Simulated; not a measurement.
# O_i (4-fold void) (−2) in a 48-atom cell of ThSiO4 (I4_1/amd), part 2 of 2

How does the lattice of ThSiO4 (I4_1/amd) respond to O_i (4-fold void) at charge −2, and which states lie at the filling edge? The model is a cell of 48 host atoms with 1 O put in.

Plane-wave PAW DFT, PBEsol; relaxation and single points of a defect supercell at fixed charge in a uniform background.

So far: Set-up; Relaxing the atoms, PBEsol.

## (3) Single point on the relaxed structure

Level of this step: plane-wave PAW DFT, PBEsol; single point of a charged defect supercell on the structure relaxed with PBEsol.

Defect states can disperse in a cell of this size, so the energy is taken again at a 2×2×2 shifted mesh, on the relaxed structure. This run also reports how far each state near the gap is spread.

The sampling is now a 2×2×2 shifted mesh.

File qm2.point/input.yaml:

```yaml
crystal:
  checkpoint: "../qm2.relax.run"
  host: checkpoint
total_charge: -2
basis:
  ecutwfc: 420
  xc_grid: 2
hamiltonian:
  xc: pbesol
kpoints:
  mp_grid: { grid: [2, 2, 2], shift: [0.5, 0.5, 0.5] }
scf:
  occupations: { method: fermi_dirac, width: 0.01 }
  max_iter: 100
output:
  forces: true
  eigenvalues: true
  charged_corrections:
    epsilon: [3.7, 3.7, 3.93]
    static_epsilon: [13.47, 13.47, 11.97]
    defect_position: [0.75, 0.75, 0.515796]
  eigenstates: { localisation: true }
  populations: true
  band_densities: [{ bands: [v1, v1] }, { bands: [c1, c1] }]
  write_density: true
  write_potential: true
  volumetric_format: npy
checkpoint:
  read: "../qm2.relax.run"
  write: "../qm2.point.run"
  compress: false
  write_wavefunctions: false
  write_every: 100000
```

Command:

```console
$ dft run input.yaml --threads 4 --pin off --max-ram 7536MiB --backend cpu --events-out ev --progress --plain --runs-dir out
```

Numbers of over 12 decimals in the logs are rounded to 6 here.

The program printed:

```text
[...]
crystal.checkpoint: the structure is that of <dir>, a `relax` run, at its step 8: its result, under pbesol at a charge of -2 e; 49 atoms read, 0 with a starting moment; crystal.structure_sha256 for this input is
Th: projections on atomic orbitals take those of the free atom [Xe 4f14 5d10] 5f0 6s2 6p6 6d2 7s2, of charge +0.00 (hamiltonian.pseudopotentials.projection_atoms); [...]
[...]
Crystal: 49 atoms, lattice volume = 640.664 Å³
Basis set: ecut = 420 eV, 12505 PW (Γ), exchange–correlation on 128×128×144 points (8 copies of the dense FFT grid, shifted against one another)
Bands: 213, of which v1, the nominal top of the filled ones, is band 164 counted from 1 (163 counted from 0)
Symmetry: 1 space group operations
[...]
k-points: 4 of 8 (time reversal used)
[...]
Stability of the state it starts from, as read at its close in the unpolarized treatment: not read negative (Ritz values of 1 − χ₀K, real part plus size of imaginary part, from 1.0 to 1.1, by its mixing steps under no symmetry)
[...]
iter 1 solved again at ethr=6.88e-7 eV; its pass at ethr=3.10e-3 eV (dr2=2.26e-3 eV) is discarded
[...]
SCF iter   6: F=-127987.311746 eV  HF=-127987.311746 eV  |F-HF|=4.26e-9  |Δ(HF+E_count)|=   5.27e-8  Δρ=1.89e-6  dr2=2.44e-8  ethr=3.05e-11  ⟨swp⟩=9.8  Hψ=6117  notcnv=0
SCF 1 converged in 6 iterations: F = -127987.311746 eV  dr2 = 2.44e-8
[...]
SCF converged after 6 iterations
Free energy (F): -127987.311746 eV
[...]
Internal energy: -127987.311746 eV  (E = F + TS)
E sigma→0 (E₀):  -127987.311746 eV
Fermi energy:    10.813684 eV
[...]
--- Forces (eV/Å), atoms counted from 1 ---
  atom   1  Th     0.02105980    -0.00808566    -0.00573156
  atom   2  Th     0.00951077    -0.02073723     0.01024771
  [... 1 atom left out ...]
  atom   4  Th    -0.01513934    -0.01027016     0.00606881
  atom   5  Th    -0.00292410     0.01518445     0.00237282
  atom   6  Th     0.01985968    -0.00346330    -0.00099088
  [... 5 atoms left out ...]
  atom  12  Si     0.00894078    -0.00377105     0.00086482
  [... 11 atoms left out ...]
  atom  24  O     -0.00281066    -0.02393342     0.00181369
  [... 7 atoms left out ...]
  atom  32  O     -0.02089042    -0.00341127     0.00583002
  [... 2 atoms left out ...]
  atom  35  O     -0.01071440    -0.02243878     0.00066095
  [... 7 atoms left out ...]
  atom  43  O      0.01038561     0.00758260     0.00715797
  [... 1 atom left out ...]
  atom  45  O      0.00625926     0.01560301    -0.00661287
  [... 3 atoms left out ...]
  atom  49  O     -0.00755232     0.03221391    -0.00533131
  max |Σ_I F_I| component: 2.81e-5 eV/Å
[...]
F Makov-Payne    = n/a  (the rows are of the electrons' constant alone; dft place-levels tells what screens the charge)
[...]
--- Band table (eV) ---
[...]
[... further k-points left out ...]
--- Löwdin populations: 49 sites ---
  site symbol       q [e]
     0     Th     10.8740
     1     Th     10.8908
  [... 1 atom left out ...]
     3     Th     10.9398
     4     Th     10.8702
     5     Th     10.9417
  [... 5 atoms left out ...]
    11     Si      2.3693
  [... 11 atoms left out ...]
    23      O      6.6329
  [... 7 atoms left out ...]
    31      O      6.6518
  [... 2 atoms left out ...]
    34      O      6.6314
  [... 7 atoms left out ...]
    42      O      6.6810
  [... 1 atom left out ...]
    44      O      6.6506
  [... 3 atoms left out ...]
    48      O      6.4578
  spilling = 0.007482 (of n_electrons = 328.000000)
--- Band densities, each state counted as filled ---
  window                                       electrons  max residual (eV)  cut levels
  bands: [v1, v1]                               2.000000             3.1e-9           0
  bands: [c1, c1]                               2.000000             8.1e-5           0
```

Run time: 31 s. Hardware: 4 threads of Arm Neoverse V2, shared host; peak memory 2.8 GiB.

Under PBEsol at a 2×2×2 shifted mesh the largest force component on this structure is 0.03 eV/Å.

From eigenstates.tsv, first k-point; energies on the run's zero. The participation number counts the atoms that a state is spread over, of 49; bands count from 0.

```tsv
spin	band	energy (eV)	occupation	participation	largest share on	share
both	158	7.511	2.00	26.1	O20	0.06
both	159	7.572	2.00	22.0	O43	0.11
both	160	7.632	2.00	24.0	O43	0.09
both	161	8.410	2.00	4.2	O49	0.47
both	162	8.648	2.00	3.4	O49	0.52
both	163	8.788	2.00	3.1	O49	0.52
both	164	12.857	0.00	12.0	Th5	0.15
both	165	12.955	0.00	9.9	Th5	0.20
both	166	12.988	0.00	8.7	Th7	0.23
both	167	13.008	0.00	10.6	Th8	0.14
both	168	13.049	0.00	8.9	Th8	0.20
```

Under PBEsol at the first k-point of a 2×2×2 shifted mesh, the highest filled state is spread over 3 of 49 atoms, and the lowest empty one, 4.07 eV above it, is spread over 12 of 49 atoms.

Löwdin populations of the atoms near the centre, and their excess over far atoms of the same element, which can also hold differences between inequivalent host sites (the log counts sites from 0):

```tsv
atom	distance from the centre (Å)	electrons	excess
O49	0.94	6.458	-0.196
O32	2.02	6.652	-0.002
O35	2.42	6.631	-0.022
O24	2.43	6.633	-0.020
Si12	2.44	2.369	-0.011
Th4	2.48	10.940	0.055
O43	2.59	6.681	0.028
Th6	2.76	10.942	0.056
```

Smooth density of the highest filled band in the ac plane at fractional y = 0.750, through the centre, with atoms of Th and Si and O within 0.45 Å of it.

Ten steps, logarithmic in the rise over the least value, from '_' (0.0 Å⁻³) to '@' (1.5 Å⁻³), each cell a mean:
```
______________________________________________________
______________________________________________________
______________________________________________________
__________________________..::..______________________
____________________________..::______________________
______________________________________________________
______________________________________________________
______________________......__________________________
________________________....____....__________________
__________________________..____--==--..______........
________________________________==%%%%==::______::..__
__________________....__..______::%%@@##--..__________
__________________::--::....______::****==::__________
__________________..::--::____________::::..__________
____________________..::..______________....__________
________________________________________....__________
______________________________________....____________
________________________________________..____________
______________________________________________________
______________________________________________________
______________________________________________________
______________________________________________________
______________________________________________________
______________________________________________________
```
Columns run along a (9.5 Å), rows up along c (10.1 Å). Atoms in or near the plane, at fractional coordinates: Th at (0.74, 0.28), Si at (0.75, 0.76), O at (0.12, 0.71), O at (0.92, 0.58), O at (0.56, 0.79), O at (0.38, 0.13), O at (0.66, 0.53).

Smooth density of the lowest empty band in the ac plane at fractional y = 0.750, through the centre, with atoms of Th and Si and O within 0.45 Å of it.

Ten steps, logarithmic in the rise over the least value, from '_' (0.00 × 1e-2 Å⁻³) to '@' (4.56 × 1e-2 Å⁻³), each cell a mean:
```
__________........____......__________________________
______________..............______........____________
__....____________..........______..::--::....________
__....____________....::........__..::====--..________
__....______....____::::::..::----__..::----::..______
__......____..::::__::----....--==......::::::..______
____..::::....::--::::====::__..::__..--====--..______
________....__..::--::====::________..--++++++::__....
____..____________::::..::..__________..--==++==::::..
__::--::::..__________..________________..::--====++==
..======--::..____________________..____________--**++
--++****==--::____________________....__________..--::
++######++==::..________..__________..__________......
**%%@@%%**==::..______________....__________..........
++%%@@%%++::____________________::::..____....::::::::
--**##**======::________________..--====::----::::::::
..::==##@@@@##++::__..________..--==********++==::::..
____==##@@@@%%##==__..::..____..--++****##**++--::..__
____..--**######==__::----..__....::======++++::..____
______....--==++==__--====::____....____..::====::____
______......__::::..==++++==::__________......::::..__
______....::..__..::::======::..________....____..____
______....::::..__........::::..______________________
______......::....__......____________________________
```
Columns run along a (9.5 Å), rows up along c (10.1 Å). Atoms in or near the plane, at fractional coordinates: Th at (0.74, 0.28), Si at (0.75, 0.76), O at (0.12, 0.71), O at (0.92, 0.58), O at (0.56, 0.79), O at (0.38, 0.13), O at (0.66, 0.53).

Valence density in the ac plane at fractional y = 0.750, through the centre, with atoms of Th and Si and O within 0.45 Å of it. It is the smooth field of the valence electrons, not physical close to the nuclei.

Ten steps, logarithmic in the rise over the least value, from '_' (0.0 e/Å³) to '@' (6.3 e/Å³), each cell a mean:
```
::..________________....::....________________..::----
::::..........________..::::::..........________..::::
::::::::..::::::......::--++++==--::::::::..______....
--====--::::----::::..::==##%%%%**==--------::______..
--++****==----------::::--**@@@@%%**==::::----..____..
--++##%%##++------====----==##@@@@##++--..::--::..__..
::==##%%%%**==::--==++++==--==******++==::--==--::....
..::==####**==----==++**++==--------------==++**++--::
::..::--====--::::--++****++====----::..::==**%%%%##==
==::....::::::..::::==++++++++++****==::..::++%%@@@@##
++--..________..::--==========**%%@@%%++::..--**@@@@%%
++--..__________::==****++==--++##@@@@##==::..--++####
==--::....______..==**%%##++----++##%%##++::....::--==
------::::::......::==**##**==----++****==--..____..::
--======------::....::==++++==--==++****++--..____..::
--==++++====----::......::------++********++--......::
====++++====----::::..........::==****++******--::----
++++======--------::::....::::::--++****++****++--==++
****++----::----====--::::::--------++********++====++
****++--::::::==******==--::----------++******++----==
--====--::..::==**%%%%**==::::------::::--======::::::
..::::::..__..::++##%%##++--::::::::........::::::....
..____________..::++****++--....__..________..::--::::
..________________::--==--::..______________..::------
```
Columns run along a (9.5 Å), rows up along c (10.1 Å). Atoms in or near the plane, at fractional coordinates: Th at (0.74, 0.28), Si at (0.75, 0.76), O at (0.12, 0.71), O at (0.92, 0.58), O at (0.56, 0.79), O at (0.38, 0.13), O at (0.66, 0.53).

From the caveats of place-levels on the PBEsol run of this state at a 2×2×2 shifted mesh, each cut to its opening words:

- charge −2: it parts from the run at its places by a charge that spreads by about 2 Å along one vector (1.4 Å or more is wide), by its potential at epsilon [3.7, 3.7, [...]
- charge −2: its alignment with the host at atomic sites is doubtful: the mean over the far sites moves by +0.1050 eV from their farther parts to their nearer, more than [...]

## (4) What came out

- charge: −2
- total moment: none, the run has no spin polarisation
- energy gained in the first finished relaxation of this state as set up: 8.54 eV, from the start as set up
- largest displacement from the places given at the start: 0.94 Å
- neighbours of O49: Th 2.14, Th 2.14, O 2.46, O 2.47, O 2.49, O 2.50 Å
- highest filled state at the first k-point: spread over 3 of 49 atoms
- lowest empty state at the first k-point: 4.07 eV above it, spread over 12 of 49 atoms

In words: At charge −2 the cell relaxes by 8.54 eV from its start (a figure that depends in part on that start) in its first finished relaxation; after the last one (PBEsol) atoms stand up to 0.94 Å from the places given at the start; at the first k-point the highest filled state is spread over 3 of 49 atoms and the lowest empty one lies 4.07 eV above it. place-levels (PBEsol) holds charge −2 at 0 μB (lowest) and 2 μB (2.86 eV over the lowest), and puts (−1/−2) at 2.41 eV above the valence top, with a gap of 4.98 eV. The energy fell by 8.538 eV from the randomly displaced start; against the sites as typed, O49 ends farthest off, by 0.94 Å, once the mean shift is taken out. O49 ends 0.94 Å from where it was put, so the defect's name tells the start alone. Against a neutral run at the same places, place-levels reads the difference in charge as wide (2.01 Å where it is widest against the cell, wide from 1.36 Å); the carrier so read can be that of either run. What this leaves open: PBEsol makes the gap too small and tends to spread out bound carriers; spin–orbit coupling, which can matter with heavy atoms, is left out.

[Logs are printed without paths, hosts, clocks, repeated set-up lines and the standing remarks that a program may print on its own settings, such as how far it seeks lower states.]

[Hosts, paths, dates, database ids (printed as entryN), source tags and the programs' standing remarks are cut or masked in the printed files.]

[A defect's name tells the site on which it was built; relaxed atoms can leave that site.]

[For some hosts the program warned that the k-mesh of the response run may be too coarse for force constants and the static dielectric constant; such warnings are not shown here.]
